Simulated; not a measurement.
# Be3N2 (P6_3/mmc): H_i (antibonding, by N), q = +1, part 2 of 2

Aim: the structure, spin and electronic states of H_i (antibonding, by N) in Be3N2 (P6_3/mmc) with charge +1. The model is a cell of 120 host atoms with 1 H put in.

Plane-wave PAW DFT, PBEsol; relaxation and single points of a defect supercell at fixed charge in a uniform background.

So far: The structure; Relaxing the atoms, PBEsol.

## 3. Single point on the relaxed structure

Level of this step: plane-wave PAW DFT, PBEsol; single point of a charged defect supercell on the structure relaxed with PBEsol.

Defect states can disperse in a cell of this size, so the energy is taken again at a 2×2×2 shifted mesh, on the relaxed structure. This run also reports how far each state near the gap is spread.

The sampling is now a 2×2×2 shifted mesh.

Input file qp1.point/input.yaml:

```yaml
crystal:
  checkpoint: "../qp1.relax.run"
  host: checkpoint
total_charge: 1
basis:
  ecutwfc: 420
  xc_grid: 2
hamiltonian:
  xc: pbesol
kpoints:
  mp_grid: { grid: [2, 2, 2], shift: [0.5, 0.5, 0.5] }
scf:
  occupations: { method: fermi_dirac, width: 0.01 }
  max_iter: 100
output:
  forces: true
  eigenvalues: true
  charged_corrections:
    epsilon: [4.54, 4.54, 5.47]
    static_epsilon: [11.71, 11.71, 32.82]
    defect_position: [0.5, 0.7713, 0.75]
  eigenstates: { localisation: true }
  populations: true
  band_densities: [{ bands: [v1, v1] }, { bands: [c1, c1] }]
  write_density: true
  write_potential: true
  volumetric_format: npy
checkpoint:
  read: "../qp1.relax.run"
  write: "../qp1.point.run"
  compress: false
  write_wavefunctions: false
  write_every: 100000
```

Started as:

```
dft run input.yaml --threads 4 --pin off --max-ram 7536MiB --backend cpu --events-out ev --progress --plain --runs-dir out
```

Numbers of over 12 decimals in the logs are rounded to 6 here.

Output:

```text
[...]
crystal.checkpoint: the structure is that of <dir>, a `relax` run, at its step 6: its result, under pbesol at a charge of 1 e; 121 atoms read, 0 with a starting moment; crystal.structure_sha256 for this input is
[...]
Crystal: 121 atoms, lattice volume = 812.349 Å³
Basis set: ecut = 420 eV, 15933 PW (Γ), exchange–correlation on 144×144×144 points (8 copies of the dense FFT grid, shifted against one another)
Bands: 313, of which v1, the nominal top of the filled ones, is band 192 counted from 1 (191 counted from 0)
Symmetry: 1 space group operations
[...]
k-points: 4 of 8 (time reversal used)
[...]
iter 1 solved again at ethr=1.05e-7 eV; its pass at ethr=3.10e-3 eV (dr2=4.03e-4 eV) is discarded
[...]
SCF iter   6: F=-24830.553631 eV  HF=-24830.553631 eV  |F-HF|=3.97e-10  |Δ(HF+E_count)|=   1.54e-9  Δρ=2.53e-7  dr2=5.70e-10  ethr=1.69e-12  ⟨swp⟩=18.2  Hψ=9053  notcnv=0
SCF 1 converged in 6 iterations: F = -24830.553631 eV  dr2 = 5.70e-10
[...]
SCF converged after 6 iterations
Free energy (F): -24830.553631 eV
[...]
Internal energy: -24830.553631 eV  (E = F + TS)
E sigma→0 (E₀):  -24830.553631 eV
Fermi energy:    9.848043 eV
[...]
--- Forces (eV/Å), atoms counted from 1 ---
  atom   1  Be    -0.00134048    -0.00800646    -0.00482043
  atom   2  Be     0.00069990    -0.00763905    -0.00287475
  [... 45 atoms left out ...]
  atom  48  Be    -0.00272723    -0.00265951     0.00473612
  [... 11 atoms left out ...]
  atom  60  N     -0.00006320     0.00452651    -0.00254148
  [... 4 atoms left out ...]
  atom  65  Be    -0.00027871     0.00387625    -0.00254806
  [... 10 atoms left out ...]
  atom  76  Be     0.00163192    -0.00241834    -0.00052992
  [... 12 atoms left out ...]
  atom  89  N     -0.00286052     0.00482513    -0.00396701
  [... 4 atoms left out ...]
  atom  94  Be    -0.00188231     0.00586537    -0.00045183
  [... 2 atoms left out ...]
  atom  97  Be    -0.00265221     0.00969902     0.00760141
  [... 9 atoms left out ...]
  atom 107  Be    -0.00141552     0.00186213     0.00567245
  [... 10 atoms left out ...]
  atom 118  N      0.00794619     0.00092254    -0.00871200
  [... 2 atoms left out ...]
  atom 121  H     -0.00798066     0.00195866    -0.00305918
  max |Σ_I F_I| component: 1.95e-5 eV/Å
[...]
F Makov-Payne    = n/a  (the rows are of the electrons' constant alone; dft place-levels tells what screens the charge)
[...]
--- Band table (eV) ---
[...]
[... further k-points left out ...]
--- Löwdin populations: 121 sites ---
  site symbol       q [e]
     0     Be      0.5195
     1     Be      0.5181
  [... 45 atoms left out ...]
    47     Be      0.4948
  [... 11 atoms left out ...]
    59      N      6.8356
  [... 4 atoms left out ...]
    64     Be      0.5197
  [... 10 atoms left out ...]
    75     Be      0.5165
  [... 12 atoms left out ...]
    88      N      6.8345
  [... 4 atoms left out ...]
    93     Be      0.5048
  [... 2 atoms left out ...]
    96     Be      0.5148
  [... 9 atoms left out ...]
   106     Be      0.4945
  [... 10 atoms left out ...]
   117      N      6.5332
  [... 2 atoms left out ...]
   120      H      0.7707
  spilling = 0.048758 (of n_electrons = 384.000000)
--- Band densities, each state counted as filled ---
  window                                       electrons  max residual (eV)  cut levels
  bands: [v1, v1]                               2.000000             1.4e-9           0
  bands: [c1, c1]                               2.000000             7.3e-6           0
```

It took 2 min on 4 threads of Arm Neoverse V1, shared host; peak memory 4.7 GiB; 7.6 min of CPU time.

Under PBEsol at a 2×2×2 shifted mesh the largest force component on this structure is 0.01 eV/Å.

From eigenstates.tsv, first k-point; energies on the run's zero. The participation number counts the atoms that a state is spread over, of 121; bands count from 0.

```csv
spin,band,energy (eV),occupation,participation,largest share on,share
both,186,7.218,2.00,69.8,N59,0.03
both,187,7.328,2.00,52.9,N29,0.04
both,188,7.407,2.00,53.3,N25,0.05
both,189,7.432,2.00,57.9,N27,0.04
both,190,7.443,2.00,58.4,N116,0.04
both,191,7.717,2.00,57.6,N25,0.03
both,192,12.269,0.00,98.8,H121,0.02
both,193,12.331,0.00,106.8,Be108,0.01
both,194,12.364,0.00,104.3,Be18,0.02
both,195,12.901,0.00,86.0,Be78,0.04
both,196,12.942,0.00,90.0,Be17,0.03
```

Under PBEsol at the first k-point of a 2×2×2 shifted mesh, the highest filled state is spread over 58 of 121 atoms, and the lowest empty one, 4.55 eV above it, is spread over 99 of 121 atoms.

Löwdin populations of the atoms near the centre, and their excess over far atoms of the same element, which can also hold differences between inequivalent host sites (the log counts sites from 0):

```csv
atom,distance from the centre (Å),electrons,excess
H121,0.26,0.771,-
N118,0.95,6.533,-0.298
Be107,1.59,0.494,-0.025
Be48,1.60,0.495,-0.024
N89,1.99,6.834,0.004
N60,2.00,6.836,0.005
Be97,2.04,0.515,-0.004
Be94,2.06,0.505,-0.014
```

Smooth density of the highest filled band in the ab plane at fractional z = 0.750, through the centre, with atoms of Be and N and H within 0.45 Å of it.

Ten steps, logarithmic in the rise over the least value, from '0' (0.01 × 1e-2 Å⁻³) to '9' (3.55 × 1e-2 Å⁻³), each cell a mean:
```
3579997400123325799863002343
2467775124565324677641245653
0235543467876202455324688862
0012225799985101122247999851
1344235798863011221357998620
5665324677631245541246776314
9875112444324567641124553357
9974000122246878520002323689
9851013321257765200134424689
7522456541245431124566423578
5346788630011112467886401355
2468998620001114689985200123
3579997301234325798863012343
2467864135665314677531356664
1245543578886202344335789863
0013335799985100122357999851
1234236798862012442468998620
5665224667531356652357876324
8875112344335788751134553357
9974000132468999740012324689
9851023442478998510123324689
7522466642357765213566423578
5346898740234542357886412355
2479999630012214689986200123
```
Columns run along a (9.8 Å), rows up along b (9.8 Å). Atoms in or near the plane, at fractional coordinates: Be at (0.00, 0.00), Be at (0.17, 0.33), Be at (0.33, 0.17), N at (0.00, 0.17), N at (0.17, 0.00), N at (0.33, 0.34), Be at (0.00, 0.50), Be at (0.17, 0.83), Be at (0.32, 0.66), N at (0.00, 0.67), N at (0.16, 0.50), N at (0.33, 0.83), Be at (0.50, 0.00), Be at (0.67, 0.33) and more.

Smooth density of the lowest empty band in the ab plane at fractional z = 0.750, through the centre, with atoms of Be and N and H within 0.45 Å of it.

Ten steps, logarithmic in the rise over the least value, from '_' (0.02 × 1e-3 Å⁻³) to '@' (7.79 × 1e-3 Å⁻³), each cell a mean:
```
--::::==####==::..____..--====--++##%%++::________..::--
..__::++**++==--::::::--==------++****--..______::--::::
__..::==++**++====++****============------..__--++==::__
__..--++####**++##%%%%**==++****==----==--..::****--..__
..::==******++++######++==##%%**==----::..::==++--..____
--++++++==------======--==**##**++==::..__::----..______
**##**==::......::------==##@@%%++--..____..::::::..__::
%%##==::______::========**%%@@**--..______..::----::--++
**--________..--====--==++####++==::......::--==--==**%%
--..______..------::..::==**##**++--::------------==++**
--::..__::====::..____--++##@@%%**==****++==--::::--====
==--..::****--..____..==##@@@@%%**##%%####==--::::::--==
--..::==**--..______::++##%%%%**++****##++--::::----====
....::----..______::++++****==------====------==++==--::
____..::::::....::**%%##==::........--==----++##**==::__
____..::----::::++%%##++::______..::--------**%%**--..__
__....--------++####--..______....----::..--**%%**--....
::------------++**++::______..::::::..__..--****++--::::
++**++--::::--====--::..__::====--..____..--==++++====++
####++--::::----====--....==**==::______::==**##**++**##
##**--::::::--------::..--++++::______..--++****++++****
==----::--====--::..__..::--::..____..==++++++==----====
------==**##++--..______..::--::....--####++--::......::
====--++####++::________::====----==##%%**--..______..--
```
Columns run along a (9.8 Å), rows up along b (9.8 Å). Atoms in or near the plane, at fractional coordinates: Be at (0.00, 0.00), Be at (0.17, 0.33), Be at (0.33, 0.17), N at (0.00, 0.17), N at (0.17, 0.00), N at (0.33, 0.34), Be at (0.00, 0.50), Be at (0.17, 0.83), Be at (0.32, 0.66), N at (0.00, 0.67), N at (0.16, 0.50), N at (0.33, 0.83), Be at (0.50, 0.00), Be at (0.67, 0.33) and more.

Electrostatic potential energy in the ab plane at fractional z = 0.750, through the centre, with atoms of Be and N and H within 0.45 Å of it. With pseudopotentials it is smooth inside the atoms' cores, unlike the true potential.

Values in eV, 13 rows by 16 columns, each cell a mean:
```
 -9  -2 -28  -6  10  11   5 -16  -8  -4 -31  -6   9  11   5 -16
 11   7 -15 -19  -2 -29 -15   8   9   7  -6 -15  -2 -29 -18   8
 11  -2 -25  -7 -17 -35  -1   2  -9   2 -12  -4 -14 -35  -2  11
-24  -2   7  10   3  -8   0 -12 -35  -2   9  11   4 -15  -8  -2
-33   6  12   9 -11 -18   0 -33 -28   7  12  10 -11 -30  -5 -33
-10   2  -2 -11   2   8  10   0  -8   3  -5 -14   2   6   9  -3
-26  -8 -47 -23  10  12   8 -17 -21  -6 -46 -23  10  12   7 -23
  6   3 -10  -4   6  -4  -5   1   7   5  -8  -5   6  -2  -3  -1
 12   2 -30 -20 -15 -48 -12  11  12   2 -30 -19 -16 -48 -11  11
  1  -2  -7   5  -3 -11   1   9   1  -1  -5   6  -5 -12   2   9
-43   0  11  11  -4 -32 -11 -24 -44   0  11  11  -5 -32 -11 -23
-11   7  10   4  -6  -9   4 -18 -10   7  10   5  -7 -10   4 -19
-28  -5 -29 -33   6  11  10 -10 -27  -4 -29 -30   7  11  10  -9
```
Columns run along a (9.8 Å; values clipped at the 3rd and 97th percentile), rows up along b (9.8 Å). Atoms in or near the plane, at fractional coordinates: Be at (0.00, 0.00), Be at (0.17, 0.33), Be at (0.33, 0.17), N at (0.00, 0.17), N at (0.17, 0.00), N at (0.33, 0.34), Be at (0.00, 0.50), Be at (0.17, 0.83), Be at (0.32, 0.66), N at (0.00, 0.67), N at (0.16, 0.50), N at (0.33, 0.83), Be at (0.50, 0.00), Be at (0.67, 0.33) and more.

## 4. One more run at this charge

The first relaxation is repeated from another random start, with a change in its input.

Input file qp1.try0/input.yaml:

```yaml
crystal:
  lattice:
    - [4.25594168, 2.45716908, 0.0]
    - [-4.25594168, 2.45716908, 0.0]
    - [0.0, 0.0, 9.71005664]
  atoms:
    - { symbol: Be, position: [0.0, 0.66666667, 0.07824696] }
    - { symbol: Be, position: [0.33333333, 0.33333333, 0.07824696] }
    - { symbol: Be, position: [0.66666667, 0.0, 0.07824696] }
    - { symbol: Be, position: [0.0, 0.33333333, 0.57824696] }
    - { symbol: Be, position: [0.33333333, 0.0, 0.57824696] }
    - { symbol: Be, position: [0.66666667, 0.66666667, 0.57824696] }
    - { symbol: Be, position: [0.0, 0.33333333, 0.92175304] }
    - { symbol: Be, position: [0.33333333, 0.0, 0.92175304] }
    - { symbol: Be, position: [0.66666667, 0.66666667, 0.92175304] }
    - { symbol: Be, position: [0.0, 0.66666667, 0.42175304] }
    - { symbol: Be, position: [0.33333333, 0.33333333, 0.42175304] }
    - { symbol: Be, position: [0.66666667, 0.0, 0.42175304] }
    - { symbol: Be, position: [0.0, 0.0, 0.25] }
    - { symbol: Be, position: [0.33333333, 0.66666667, 0.25] }
    - { symbol: Be, position: [0.66666667, 0.33333333, 0.25] }
    - { symbol: Be, position: [0.0, 0.0, 0.75] }
    - { symbol: Be, position: [0.33333333, 0.66666667, 0.75] }
    - { symbol: Be, position: [0.66666667, 0.33333333, 0.75] }
    - { symbol: "N", position: [0.0, 0.0, 0.0] }
    - { symbol: "N", position: [0.33333333, 0.66666667, 0.0] }
    - { symbol: "N", position: [0.66666667, 0.33333333, 0.0] }
    - { symbol: "N", position: [0.0, 0.0, 0.5] }
    - { symbol: "N", position: [0.33333333, 0.66666667, 0.5] }
    - { symbol: "N", position: [0.66666667, 0.33333333, 0.5] }
    - { symbol: "N", position: [0.0, 0.66666667, 0.25] }
    - { symbol: "N", position: [0.33333333, 0.33333333, 0.25] }
    - { symbol: "N", position: [0.66666667, 0.0, 0.25] }
    - { symbol: "N", position: [0.0, 0.33333333, 0.75] }
    - { symbol: "N", position: [0.33333333, 0.0, 0.75] }
    - { symbol: "N", position: [0.66666667, 0.66666667, 0.75] }
  supercell: [2, 2, 1]
  defects: [{ interstitial: { symbol: H, position: [0.5, 0.7713, 0.75] } }]
total_charge: 1
basis:
  ecutwfc: 420
  xc_grid: 2
hamiltonian:
  xc: pbesol
kpoints:
  mp_grid: { grid: [1, 1, 1], shift: [0.25, 0.25, 0.25] }
scf:
  occupations: { method: fixed }
  max_iter: 100
output:
  forces: true
  charged_corrections:
    epsilon: [4.54, 4.54, 5.47]
    static_epsilon: [11.71, 11.71, 32.82]
    defect_position: [0.5, 0.7713, 0.75]
relax:
  f_tol: 0.02
  max_steps: 40
  random_displacement: { amplitude: 0.15, seed: 8578 }
```

Output:

```text
[...]
Crystal: 121 atoms, lattice volume = 812.349 Å³
Basis set: ecut = 420 eV, 15933 PW (Γ), exchange–correlation on 144×144×144 points (8 copies of the dense FFT grid, shifted against one another)
Bands: 313, of which v1, the nominal top of the filled ones, is band 192 counted from 1 (191 counted from 0)
Symmetry: 1 space group operations
k-points: 1
[...]
SCF iter   1: F=—  HF=-24806.635585 eV  |F-HF|=—  |Δ(HF+E_count)|=         —  Δρ=6.74e-3  dr2=6.40e-1  ethr=1.77e-3  ⟨swp⟩=6.0  Hψ=1311  notcnv=0  defer=117
[...]
SCF iter   3: F=—  HF=-24806.460838 eV  |F-HF|=—  |Δ(HF+E_count)|=   2.46e-2  Δρ=1.03e-3  dr2=1.10e-2  ethr=2.02e-5  ⟨swp⟩=3.0  Hψ=393  notcnv=0  defer=54
automatic band count: iteration 3 solves 248 bands in place of 313: the levels show a gap, and the empty bands left out lie too high to hold charge; the band table lists the bands solved (type scf.n_extra_bands for more)
SCF iter   4: F=—  HF=-24806.456948 eV  |F-HF|=—  |Δ(HF+E_count)|=   3.89e-3  Δρ=3.40e-4  dr2=9.07e-4  ethr=2.87e-6  ⟨swp⟩=3.0  Hψ=393  notcnv=0  defer=54
[...]
SCF iter   6: F=-24806.456484 eV  HF=-24806.456484 eV  |F-HF|=8.01e-7  |Δ(HF+E_count)|=   2.00e-5  Δρ=2.89e-5  dr2=4.44e-6  ethr=2.60e-9  ⟨swp⟩=3.0  Hψ=976  notcnv=0
SCF 1 converged in 6 iterations: F = -24806.456484 eV  dr2 = 4.44e-6
[...]
relax step   1: F+E_penalty+E_count = -24806.45648355 eV  Δ(F+E_penalty+E_count) = +0.000e0 eV  max|allowed force component| = 7.626e0 eV/Å  Δτ_max = 0.0000 Å  (6 SCF iters, dr2 threshold 1.00e-5 eV, accepted)
[...]
relax step   2: F+E_penalty+E_count = -24823.40475554 eV  Δ(F+E_penalty+E_count) = -1.695e1 eV  max|allowed force component| = 3.855e0 eV/Å  Δτ_max = 0.1276 Å  (6 SCF iters, dr2 threshold 1.00e-4 eV, accepted)
[...]
relax step   5: F+E_penalty+E_count = -24830.59493483 eV  Δ(F+E_penalty+E_count) = -1.759e-2 eV  max|allowed force component| = 1.610e-1 eV/Å  Δτ_max = 0.1469 Å  (6 SCF iters, dr2 threshold 2.46e-6 eV, accepted)
[...]
relax step   7: F+E_penalty+E_count = -24830.61456250 eV  Δ(F+E_penalty+E_count) = -4.708e-4 eV  max|allowed force component| = 6.992e-3 eV/Å  Δτ_max = 0.0160 Å  (5 SCF iters, accepted)
NSCF: frozen V_eff on 1 k-points
[...]
SCF converged after 5 iterations
Free energy (F): -24830.614563 eV
[...]
Internal energy: -24830.614563 eV  (E = F + TS)
E sigma→0 (E₀):  -24830.614563 eV
Fermi energy:    7.717327 eV
[...]
--- Forces (eV/Å), atoms counted from 1 ---
  atom   1  Be     0.00024503     0.00024186     0.00062063
  atom   2  Be    -0.00003912    -0.00012615     0.00068907
  [... 33 atoms left out ...]
  atom  36  Be    -0.00056352     0.00027652    -0.00127716
  [... 11 atoms left out ...]
  atom  48  Be     0.00106605     0.00224489     0.00029352
  [... 11 atoms left out ...]
  atom  60  N      0.00052167     0.00109520     0.00047754
  [... 15 atoms left out ...]
  atom  76  Be    -0.00031738    -0.00064898    -0.00006225
  [... 12 atoms left out ...]
  atom  89  N     -0.00057730     0.00008579    -0.00062630
  [... 4 atoms left out ...]
  atom  94  Be    -0.00176851     0.00049052    -0.00030945
  [... 2 atoms left out ...]
  atom  97  Be    -0.00171591    -0.00043756     0.00271310
  [... 9 atoms left out ...]
  atom 107  Be    -0.00107295     0.00034431    -0.00236147
[...]
atom 118  N      0.00635055    -0.00611030     0.00360153
[...]
atom 121  H     -0.00699208     0.00320920    -0.00185864
  max |Σ_I F_I| component: 6.03e-5 eV/Å
[...]
--- Band table (eV) ---
[...]
--- Relaxed structure (7 steps of the walk, 7 accepted, 0 SCFs on fresh bases) ---
  F+E_penalty+E_count = -24830.61456250 eV   max|allowed force component| = 6.992e-3 eV/Å
  atoms:
    - { symbol: Be, position: [-0.003618, 0.328701, 0.081125] }
    - { symbol: Be, position: [0.169526, 0.168256, 0.079236] }
[...]
- { symbol: Be, position: [0.329520, 0.827641, 0.578999] }
[...]
- { symbol: Be, position: [0.318233, 0.659687, 0.785959] }
[...]
- { symbol: N, position: [0.334091, 0.832067, 0.751996] }
[...]
- { symbol: Be, position: [0.499884, 0.001723, 0.738578] }
[...]
- { symbol: N, position: [0.665633, -0.002229, 0.752052] }
[...]
- { symbol: Be, position: [0.499887, 0.668167, 0.566597] }
    [... 2 atoms left out ...]
    - { symbol: Be, position: [0.499784, 0.660716, 0.928652] }
    [... 9 atoms left out ...]
    - { symbol: Be, position: [0.681734, 0.841407, 0.786532] }
    [... 10 atoms left out ...]
    - { symbol: N, position: [0.499843, 0.674857, 0.750189] }
    [... 2 atoms left out ...]
    - { symbol: H, position: [0.500504, 0.780048, 0.725236] }
```

Wall time 83 s (4 threads); peak memory 1.6 GiB; 5.3 min of CPU time.

The change under test: another random start. Keys that steer the run, such as step limits, occupations and the start, can differ too, as the input shows.

Step by step:

| step | energy less that of the first step (eV) | largest force component (eV/Å) |
| --- | --- | --- |
| 1 | 0.0000 | 7.6261 |
| 2 | -16.9483 | 3.8550 |
| 3 | -23.5264 | 1.1363 |
| 4 | -24.1209 | 0.1982 |
| 5 | -24.1385 | 0.1610 |
| 6 | -24.1576 | 0.0505 |
| 7 | -24.1581 | 0.0070 |

The atoms that moved most (Å, from the sites as typed, ahead of the random displacement, the mean shift of all atoms taken out):

```
 atom      dx      dy      dz  length
Be107   0.060   0.114   0.348   0.371
 Be48  -0.068  -0.109   0.342   0.365
Be106   0.001   0.000  -0.276   0.276
 H121  -0.069   0.045  -0.248   0.261
Be103  -0.005   0.003  -0.124   0.124
 Be99   0.099   0.069   0.019   0.122
 Be38  -0.012  -0.119   0.019   0.121
 Be94  -0.013   0.007  -0.120   0.121
```

With the change (another random start) the relaxation ends 0.000 eV below the first, level with it.

From the caveats of place-levels on the PBEsol run of this state at a 2×2×2 shifted mesh, each cut to its opening words:

- charge +1: it parts from the run at its places by a charge that spreads by about 4 Å along one vector (1.5 Å or more is wide), by its potential at epsilon [4.54, 4.54, [...]

The relaxation ends 200 meV an atom lower than the displaced start, with a largest force component of 0.0070 eV/Å.

## 5. Summary of results

```
charge                                                                 : +1
total moment                                                           : none, the run has no spin polarisation
energy gained in the first finished relaxation of this state as set up : 4.53 eV, from the start as set up
largest displacement from the places given at the start                : 0.37 Å
neighbours of H121                                                     : N 1.06, Be 1.68, Be 1.68, Be 1.89, N 1.95, N 1.96 Å
highest filled state at the first k-point                              : spread over 58 of 121 atoms
lowest empty state at the first k-point                                : 4.55 eV above it, spread over 99 of 121 atoms
```

What this shows: At charge +1 the cell relaxes by 4.53 eV from its start (a figure that depends in part on that start) in its first finished relaxation; after the last one (PBEsol) atoms stand up to 0.37 Å from the places given at the start; at the first k-point the highest filled state is spread over 58 of 121 atoms and the lowest empty one lies 4.55 eV above it. place-levels (PBEsol) holds charge +1 at 0 μB, and puts (+1/0) at 3.35 eV (no change of the lowest state) above the valence top, with a gap of 3.25 eV. The energy fell by 4.526 eV from the randomly displaced start; against the sites as typed, Be107 ends farthest off, by 0.37 Å, once the mean shift is taken out. Against a neutral run at the same places, place-levels reads the difference in charge as wide (4.04 Å where it is widest against the cell, wide from 1.47 Å); the carrier so read can be that of either run. With the change (another random start) the relaxation ends 0.000 eV below the first, level with it. Limits: PBEsol makes the gap too small and tends to spread out bound carriers.

[Logs are printed without paths, hosts, clocks, repeated set-up lines and the standing remarks that a program may print on its own settings, such as how far it seeks lower states.]

[Hosts, paths, dates, database ids (printed as entryN), source tags and the programs' standing remarks are cut or masked in the printed files.]

[A defect's name tells the site on which it was built; relaxed atoms can leave that site.]

[For some hosts the program warned that the k-mesh of the response run may be too coarse for force constants and the static dielectric constant; such warnings are not shown here.]
